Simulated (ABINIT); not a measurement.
## Completion of the band sum in GW: Te (P3_121)

Can a closure trick stand in for empty bands in GW on Te (P3_121)?

Main program and level: ABINIT 10.8.3; PBE and many-body steps on it, plane waves.

### Step 1. Starting point

Symmetry: P3_121, No. 152, trigonal system. The conventional cell has a = 4.457 Å, b = 4.457 Å, c = 5.929 Å, α = 90.00°, β = 90.00°, γ = 120.00°. Nearest to Te lie 2 Te at 2.84 Å.

The cell and positions come from the Crystallography Open Database and are kept as given unless a step says otherwise. Spin-orbit coupling is left out unless a step names it.

### Step 2. Empty states on the mesh, 3×3×2 mesh, 157 bands

This step: ABINIT 10.8.3; DFT, PBE, plane waves, norm-conserving pseudopotentials.

The sums over transitions need many empty states on a uniform mesh; this step solves for them.

The input, run.abi:

```
acell 3*1.0 Angstrom
rprim 
  4.457199999972 0.000000000006 0.000000000000
  -2.228599999992 3.860048429721 0.000000000000
  0.000000000000 0.000000000000 5.929000000000
ntypat 1
znucl 52
natom 3
typat 1 1 1
xred 
  0.263300000000 0.000000000000 0.333333333333
  0.000000000000 0.263300000000 0.666666666667
  0.736700000000 0.736700000000 -0.000000000000
pp_dirpath "pseudos"
pseudos "Te.upf"
ecut 39
ngkpt 3 3 2
nshiftk 1
shiftk 0 0 0
kptopt 1
chksymbreak 0
iscf -2
irdden 1
istwfk *1
nband 157
nbdbuf 14
tolwfr 1e-09
nstep 60
prtvol 0
indata_prefix "in"
outdata_prefix "out"
tmpdata_prefix "tmp"
```

On the command line:

```sh
OMP_NUM_THREADS=1 mpirun -n 4 abinit run.abi > log
```

Numbers of over 12 decimals in the logs are rounded to 6 here.

What it wrote:

```text
.Version 10.8.3 of ABINIT. v10.8.2 released Aug 2026.

 Symmetries : space group P3_1 2 1 (#152); Bravais hP (primitive hexag.)
[... echo of the input left out ...]
== DATASET  1 ==================================================================
-   mpi_nproc: 4, omp_nthreads: 1 (-1 if OMP is not activated)

--- !DatasetInfo
iteration_state: {dtset: 1, }
dimensions: {natom: 3, nkpt: 6, mband: 157, nsppol: 1, nspinor: 1, nspden: 1, mpw: 8029, }
cutoff_energies: {ecut:  39.0, pawecutdg:  -1.0, }
[...]
1.92726    1.94562    1.95838    1.97667    1.97667    1.98269    2.01508    2.01508
   2.04669    2.07049    2.10038    2.10038    2.16133    2.16133    2.17883    2.19544
   2.19544    2.21524    2.21524    2.22320    2.27233
 prteigrs : prtvol=0 or 1, do not print more k-points.

== END DATASET(S) ==============================================================
================================================================================

 -outvars: echo values of variables after computation  --------
            nband         157
             nkpt           6
          spgroup         152
 [... the other variables as echoed above ...]

 Calculation completed.
```

Wall time 97 s (4 MPI ranks of Intel Xeon Platinum 8375C at 2.90GHz (Ice Lake), shared host); peak memory 0.48 GiB.

Numbers from this step:

```yaml
gap: 0.1818 eV
k_of_the_valence_top: 0.3333, 0.3333, 0.5
k_of_the_conduction_bottom: 0.3333, 0.3333, 0.5
least_direct_gap: 0.1818 eV
k_points_computed: 6
lowest_point_of_the_top_converged_band_above_the_valence_top: 48.04 eV
```

On this mesh the gap is 0.182 eV.

The density comes from a self-consistent run that is not shown.

### Step 3. Screening, 3×3×2 mesh, 143 bands, screening to 122.5 eV

The RPA dielectric matrix is built and inverted for each q.

This step: RPA screening on PBE, plane waves, norm-conserving pseudopotentials.

run.abi: that of step 2 with these lines changed.

```diff
@@ -21,10 +21,11 @@
 chksymbreak 0
-iscf -2
-irdden 1
 istwfk *1
-nband 157
-nbdbuf 14
-tolwfr 1e-09
-nstep 60
-prtvol 0
+occopt 1
+irdwfk 1
+optdriver 3
+nband 143
+ecuteps 4.5
+inclvkb 2
+awtr 1
+symchi 1
 indata_prefix "in"
```

What it wrote:

```text
.Version 10.8.3 of ABINIT. v10.8.2 released Aug 2026.

 Symmetries : space group P3_1 2 1 (#152); Bravais hP (primitive hexag.)
[... echo of the input left out ...]
== DATASET  1 ==================================================================
-   mpi_nproc: 4, omp_nthreads: 1 (-1 if OMP is not activated)

--- !DatasetInfo
iteration_state: {dtset: 1, }
dimensions: {natom: 3, nkpt: 6, mband: 143, nsppol: 1, nspinor: 1, nspden: 1, mpw: 8029, }
cutoff_energies: {ecut:  39.0, pawecutdg:  -1.0, }
electrons: {nelect:   7.20000000E+01, charge:   0.00000000E+00, occopt:   1.00000000E+00, tsmear:   1.00000000E-02, }

 SCREENING: Calculation of the susceptibility and dielectric matrices

 Based on a program developped by R.W. Godby, V. Olevano, G. Onida, and L. Reining.
 Incorporated in ABINIT by V. Olevano, G.-M. Rignanese, and M. Torrent.
.Using double precision arithmetic ; gwpc =  8

[... cell and pseudopotentials left out ...]
--------------------------------------------------------------------------------

 ==== K-mesh for the wavefunctions ====
 Number of points in the irreducible wedge :     6
[... list of points left out ...]
 Together with  6 symmetry operations and time-reversal symmetry
 yields    18 points in the full Brillouin Zone.

 ==== Q-mesh for the screening function ====
 Number of points in the irreducible wedge :     6
[... list of points left out ...]
 Together with  6 symmetry operations and time-reversal symmetry
 yields    18 points in the full Brillouin Zone.

 setmesh: FFT mesh size selected  =    27x   27x   45
          total number of points  =        32805

 vcoul_init : cutoff-mode = AUXILIARY_FUNCTION
 q-points for optical limit:   1
     1)      0.000010    0.000020    0.000030

- screening: taking advantage of time-reversal symmetry
- Maximum band index for partially occupied states nbvw = 36
- Remaining bands to be divided among processors   nbcw = 107
- Number of bands treated by each node ~26

 Number of electrons calculated from density =   72.0000; Expected =   72.0000
 average of density, n =  0.104592
 r_s =    1.3167
 omega_plasma =   31.1965 [eV]

 calculating chi0 at frequencies [eV] :
  1    0.000000E+00    0.000000E+00
  2    0.000000E+00    3.119646E+01

--------------------------------------------------------------------------------
  q-point number  1        q = ( 0.000000, 0.000000, 0.000000) [r.l.u.]
--------------------------------------------------------------------------------
[... chi0 elements left out ...]
 For q-point:  0.000010 0.000020 0.000030
  dielectric constant =   1.40323E+03
  dielectric constant without local fields =   1.74708E+03

  Average fulfillment of the sum rule on Im[epsilon] for q-point    1 :     55.92  [%]
[... wings left out ...]
  q-point number  2        q = ( 0.333333, 0.000000, 0.000000) [r.l.u.]
--------------------------------------------------------------------------------
[... chi0 elements left out ...]
  Average fulfillment of the sum rule on Im[epsilon] for q-point    2 :     61.86  [%]

 [... 4 further q-points ...]
```

Elapsed: 72 s, on 4 MPI ranks; peak memory 1.4 GiB; 4.8 min of CPU time.

Numbers from this step:

- ε∞ with local fields, on this mesh, along the program's q direction: 1403
- the same without local fields: 1747
- plasma frequency: 31.20 eV
- plane waves in the screening matrix: 305

Local fields lower ε∞ by 20 %. The value itself is an artefact of the mesh, where one narrow direct gap carries too much weight.

### Step 4. 143 bands

The self-energy is evaluated for the states that the input lists, and the levels follow from it, in one-shot runs by the linearised quasiparticle equation.

This step: G0W0 on PBE, plane waves, norm-conserving pseudopotentials.

run.abi: that of step 3 with these lines changed.

```diff
@@ -24,8 +24,17 @@
 irdwfk 1
-optdriver 3
+optdriver 4
 nband 143
+gwcalctyp 0
+ecutsigx 39
+symsigma 1
+nkptgw 2
+kptgw 
+  0.3333333333 0.3333333333 0.5000000000
+  0.0000000000 0.0000000000 0.0000000000
+bdgw 
+  35 39
+  34 38
 ecuteps 4.5
-inclvkb 2
-awtr 1
-symchi 1
+irdscr 1
+ppmodel 1
 indata_prefix "in"
```

What it wrote:

```text
.Version 10.8.3 of ABINIT. v10.8.2 released Aug 2026.

 Symmetries : space group P3_1 2 1 (#152); Bravais hP (primitive hexag.)
[... echo of the input left out ...]
== DATASET  1 ==================================================================
-   mpi_nproc: 4, omp_nthreads: 1 (-1 if OMP is not activated)

--- !DatasetInfo
iteration_state: {dtset: 1, }
dimensions: {natom: 3, nkpt: 6, mband: 143, nsppol: 1, nspinor: 1, nspden: 1, mpw: 8029, }
cutoff_energies: {ecut:  39.0, pawecutdg:  -1.0, }
electrons: {nelect:   7.20000000E+01, charge:   0.00000000E+00, occopt:   1.00000000E+00, tsmear:   1.00000000E-02, }

 SIGMA: Calculation of the GW corrections

 Based on a program developped by R.W. Godby, V. Olevano, G. Onida, and L. Reining.
 Incorporated in ABINIT by V. Olevano, G.-M. Rignanese, and M. Torrent.
.Using double precision arithmetic ; gwpc =  8

[... cell and pseudopotentials left out ...]
--------------------------------------------------------------------------------

 ==== K-mesh for the wavefunctions ====
 Number of points in the irreducible wedge :     6
[... list of points left out ...]
 Together with  6 symmetry operations and time-reversal symmetry
 yields    18 points in the full Brillouin Zone.

 ==== Q-mesh for screening function ====
 Number of points in the irreducible wedge :     6
[... list of points left out ...]
 Together with  6 symmetry operations and time-reversal symmetry
 yields    18 points in the full Brillouin Zone.

 vcoul_init : cutoff-mode = AUXILIARY_FUNCTION
 q-points for optical limit:   1
     1)      0.000010    0.000020    0.000030
 setmesh: FFT mesh size selected  =    45x   45x   72
          total number of points  =       145800

 Number of electrons calculated from density =   72.0000; Expected =   72.0000
 average of density, n =  0.104592
 r_s =    1.3167
 omega_plasma =   31.1965 [eV]

 === KS Band Gaps ===
  >>>> For spin  1
   Minimum direct gap =   0.1818 [eV], located at k-point      :   0.3333  0.3333  0.5000
   Fundamental gap    =   0.1818 [eV], Top of valence bands at :   0.3333  0.3333  0.5000
                                       Bottom of conduction at :   0.3333  0.3333  0.5000
 SIGMA fundamental parameters:
 PLASMON POLE MODEL  1
 number of plane-waves for SigmaX                 8029
 number of plane-waves for SigmaC and W            305
 number of plane-waves for wavefunctions          8029
 number of bands                                   143
 number of independent spin polarizations            1
 number of spinorial components                      1
 number of k-points in IBZ                           6
 number of q-points in IBZ                           6
 number of symmetry operations                       6
 number of k-points in BZ                           18
 number of q-points in BZ                           18
 number of frequencies for dSigma/dE                 9
 frequency step for dSigma/dE [eV]                0.25
 number of omega for Sigma on real axis              0
 max omega for Sigma on real axis  [eV]           0.00
 zcut for avoiding poles [eV]                     0.10

 EPSILON^-1 parameters (SCR file):
 dimension of the eps^-1 matrix on file            305
 dimension of the eps^-1 matrix used               305
 number of plane-waves for wavefunctions          8029
 number of bands                                   143
 number of q-points in IBZ                           6
 number of frequencies                               2
 number of real frequencies                          1
 number of imag frequencies                          1

 matrix elements of self-energy operator (all in [eV])

 Perturbative Calculation

--- !SelfEnergy_ee
iteration_state: {dtset: 1, }
kpoint     : [   0.333,    0.333,    0.500, ]
spin       : 1
KS_gap     :    0.182
QP_gap     :    0.430
Delta_QP_KS:    0.248
data: !SigmaeeData |
     Band     E0 <VxcDFT>   SigX SigC(E0)      Z dSigC/dE  Sig(E)    E-E0       E
       35   6.789 -13.358 -14.464   1.124   0.792  -0.263 -13.343   0.015   6.803
       36   6.789 -13.358 -14.464   1.124   0.792  -0.263 -13.343   0.015   6.803
       37   6.970 -12.734  -9.278  -3.125   0.794  -0.260 -12.471   0.263   7.233
       38   8.255 -12.751  -9.028  -3.369   0.793  -0.261 -12.470   0.281   8.536
       39   8.255 -12.751  -9.028  -3.369   0.793  -0.261 -12.470   0.281   8.536

--- !SelfEnergy_ee
iteration_state: {dtset: 1, }
kpoint     : [   0.000,    0.000,    0.000, ]
spin       : 1
KS_gap     :    1.788
QP_gap     :    2.199
Delta_QP_KS:    0.411
data: !SigmaeeData |
     Band     E0 <VxcDFT>   SigX SigC(E0)      Z dSigC/dE  Sig(E)    E-E0       E
       34   5.149 -12.231 -14.293   1.873   0.784  -0.275 -12.379  -0.148   5.001
       35   5.149 -12.231 -14.293   1.873   0.784  -0.275 -12.379  -0.148   5.001
       36   6.054 -12.584 -14.420   1.693   0.787  -0.270 -12.697  -0.113   5.941
       37   7.841 -13.079  -9.444  -3.257   0.790  -0.267 -12.781   0.298   8.140
       38   7.841 -13.079  -9.444  -3.257   0.790  -0.267 -12.781   0.298   8.140

== END DATASET(S) ==============================================================
================================================================================

 -outvars: echo values of variables after computation  --------
           etotal      0.0000000000E+00
            nband         143
             nkpt           6
          spgroup         152
 [... the other variables as echoed above ...]

 Calculation completed.
```

Wall time 15 s (4 MPI ranks); peak memory 1.1 GiB.

Numbers from this step:

```
G0W0 gap on the points computed              : 0.4300 eV
starting gap on the mesh                     : 0.1818 eV
k of the valence top                         : 0.3333, 0.3333, 0.5
k of the conduction bottom                   : 0.3333, 0.3333, 0.5
Z at the valence top                         : 0.792
Z at the conduction bottom                   : 0.794
least direct G0W0 gap on the computed points : 0.4300 eV
```

The gap on the mesh goes from 0.18 eV to 0.43 eV, a correction of +0.25 eV.

### Step 5. Screening, 3×3×2 mesh, 45 bands, screening to 122.5 eV

This step: RPA screening on PBE, plane waves, norm-conserving pseudopotentials.

run.abi: that of step 4 with these lines changed.

```diff
@@ -24,17 +24,8 @@
 irdwfk 1
-optdriver 4
-nband 143
-gwcalctyp 0
-ecutsigx 39
-symsigma 1
-nkptgw 2
-kptgw 
-  0.3333333333 0.3333333333 0.5000000000
-  0.0000000000 0.0000000000 0.0000000000
-bdgw 
-  35 39
-  34 38
+optdriver 3
+nband 45
 ecuteps 4.5
-irdscr 1
-ppmodel 1
+inclvkb 2
+awtr 1
+symchi 1
 indata_prefix "in"
```

What it wrote:

```text
.Version 10.8.3 of ABINIT. v10.8.2 released Aug 2026.

 Symmetries : space group P3_1 2 1 (#152); Bravais hP (primitive hexag.)
[... echo of the input left out ...]
== DATASET  1 ==================================================================
-   mpi_nproc: 4, omp_nthreads: 1 (-1 if OMP is not activated)

--- !DatasetInfo
iteration_state: {dtset: 1, }
dimensions: {natom: 3, nkpt: 6, mband: 45, nsppol: 1, nspinor: 1, nspden: 1, mpw: 8029, }
cutoff_energies: {ecut:  39.0, pawecutdg:  -1.0, }
electrons: {nelect:   7.20000000E+01, charge:   0.00000000E+00, occopt:   1.00000000E+00, tsmear:   1.00000000E-02, }

 SCREENING: Calculation of the susceptibility and dielectric matrices

 Based on a program developped by R.W. Godby, V. Olevano, G. Onida, and L. Reining.
 Incorporated in ABINIT by V. Olevano, G.-M. Rignanese, and M. Torrent.
.Using double precision arithmetic ; gwpc =  8

[... cell and pseudopotentials left out ...]
--------------------------------------------------------------------------------

 ==== K-mesh for the wavefunctions ====
 Number of points in the irreducible wedge :     6
[... list of points left out ...]
 Together with  6 symmetry operations and time-reversal symmetry
 yields    18 points in the full Brillouin Zone.

 ==== Q-mesh for the screening function ====
 Number of points in the irreducible wedge :     6
[... list of points left out ...]
 Together with  6 symmetry operations and time-reversal symmetry
 yields    18 points in the full Brillouin Zone.

 setmesh: FFT mesh size selected  =    27x   27x   45
          total number of points  =        32805

 vcoul_init : cutoff-mode = AUXILIARY_FUNCTION
 q-points for optical limit:   1
     1)      0.000010    0.000020    0.000030

- screening: taking advantage of time-reversal symmetry
- Maximum band index for partially occupied states nbvw = 36
- Remaining bands to be divided among processors   nbcw = 9
- Number of bands treated by each node ~2

 Number of electrons calculated from density =   72.0000; Expected =   72.0000
 average of density, n =  0.104592
 r_s =    1.3167
 omega_plasma =   31.1965 [eV]

 calculating chi0 at frequencies [eV] :
  1    0.000000E+00    0.000000E+00
  2    0.000000E+00    3.119646E+01

--------------------------------------------------------------------------------
  q-point number  1        q = ( 0.000000, 0.000000, 0.000000) [r.l.u.]
--------------------------------------------------------------------------------
[... chi0 elements left out ...]
 For q-point:  0.000010 0.000020 0.000030
  dielectric constant =   1.34038E+03
  dielectric constant without local fields =   1.74676E+03

  Average fulfillment of the sum rule on Im[epsilon] for q-point    1 :      7.96  [%]
[... wings left out ...]
  q-point number  2        q = ( 0.333333, 0.000000, 0.000000) [r.l.u.]
--------------------------------------------------------------------------------
[... chi0 elements left out ...]
  Average fulfillment of the sum rule on Im[epsilon] for q-point    2 :     13.90  [%]

 [... 4 further q-points ...]
```

Elapsed: 12 s, on 4 MPI ranks; peak memory 1 GiB.

Numbers from this step:

| Quantity | Value |
| --- | --- |
| ε∞ with local fields, on this mesh, along the program's q direction | 1340 |
| the same without local fields | 1747 |
| plasma frequency | 31.20 eV |
| plane waves in the screening matrix | 305 |

(Part 1 of 2 ends here.)

[Paths, hosts, dates, memory and timing lines, banners, echoed tables and standing remarks are left out of the program output.]

[Logs are printed without paths, hosts, clocks, repeated set-up lines and the standing remarks that a program may print on its own settings, such as how far it seeks lower states.]

[Runs of the session that timed out or met a known fault of the program may be left out.]

[Hosts, paths, dates, database ids (printed as entryN), source tags and the programs' standing remarks are cut or masked in the printed files.]

[G0W0 gaps are taken among the corrected bands and points alone; a level outside them can change the order at an edge.]

[Where the unnamed code stands beside ABINIT at settings called matched, ABINIT's density can come from a denser mesh and the files from another edition; pairs whose starting gaps differed by over 0.03 eV were left out, so agreement reads better than it is.]
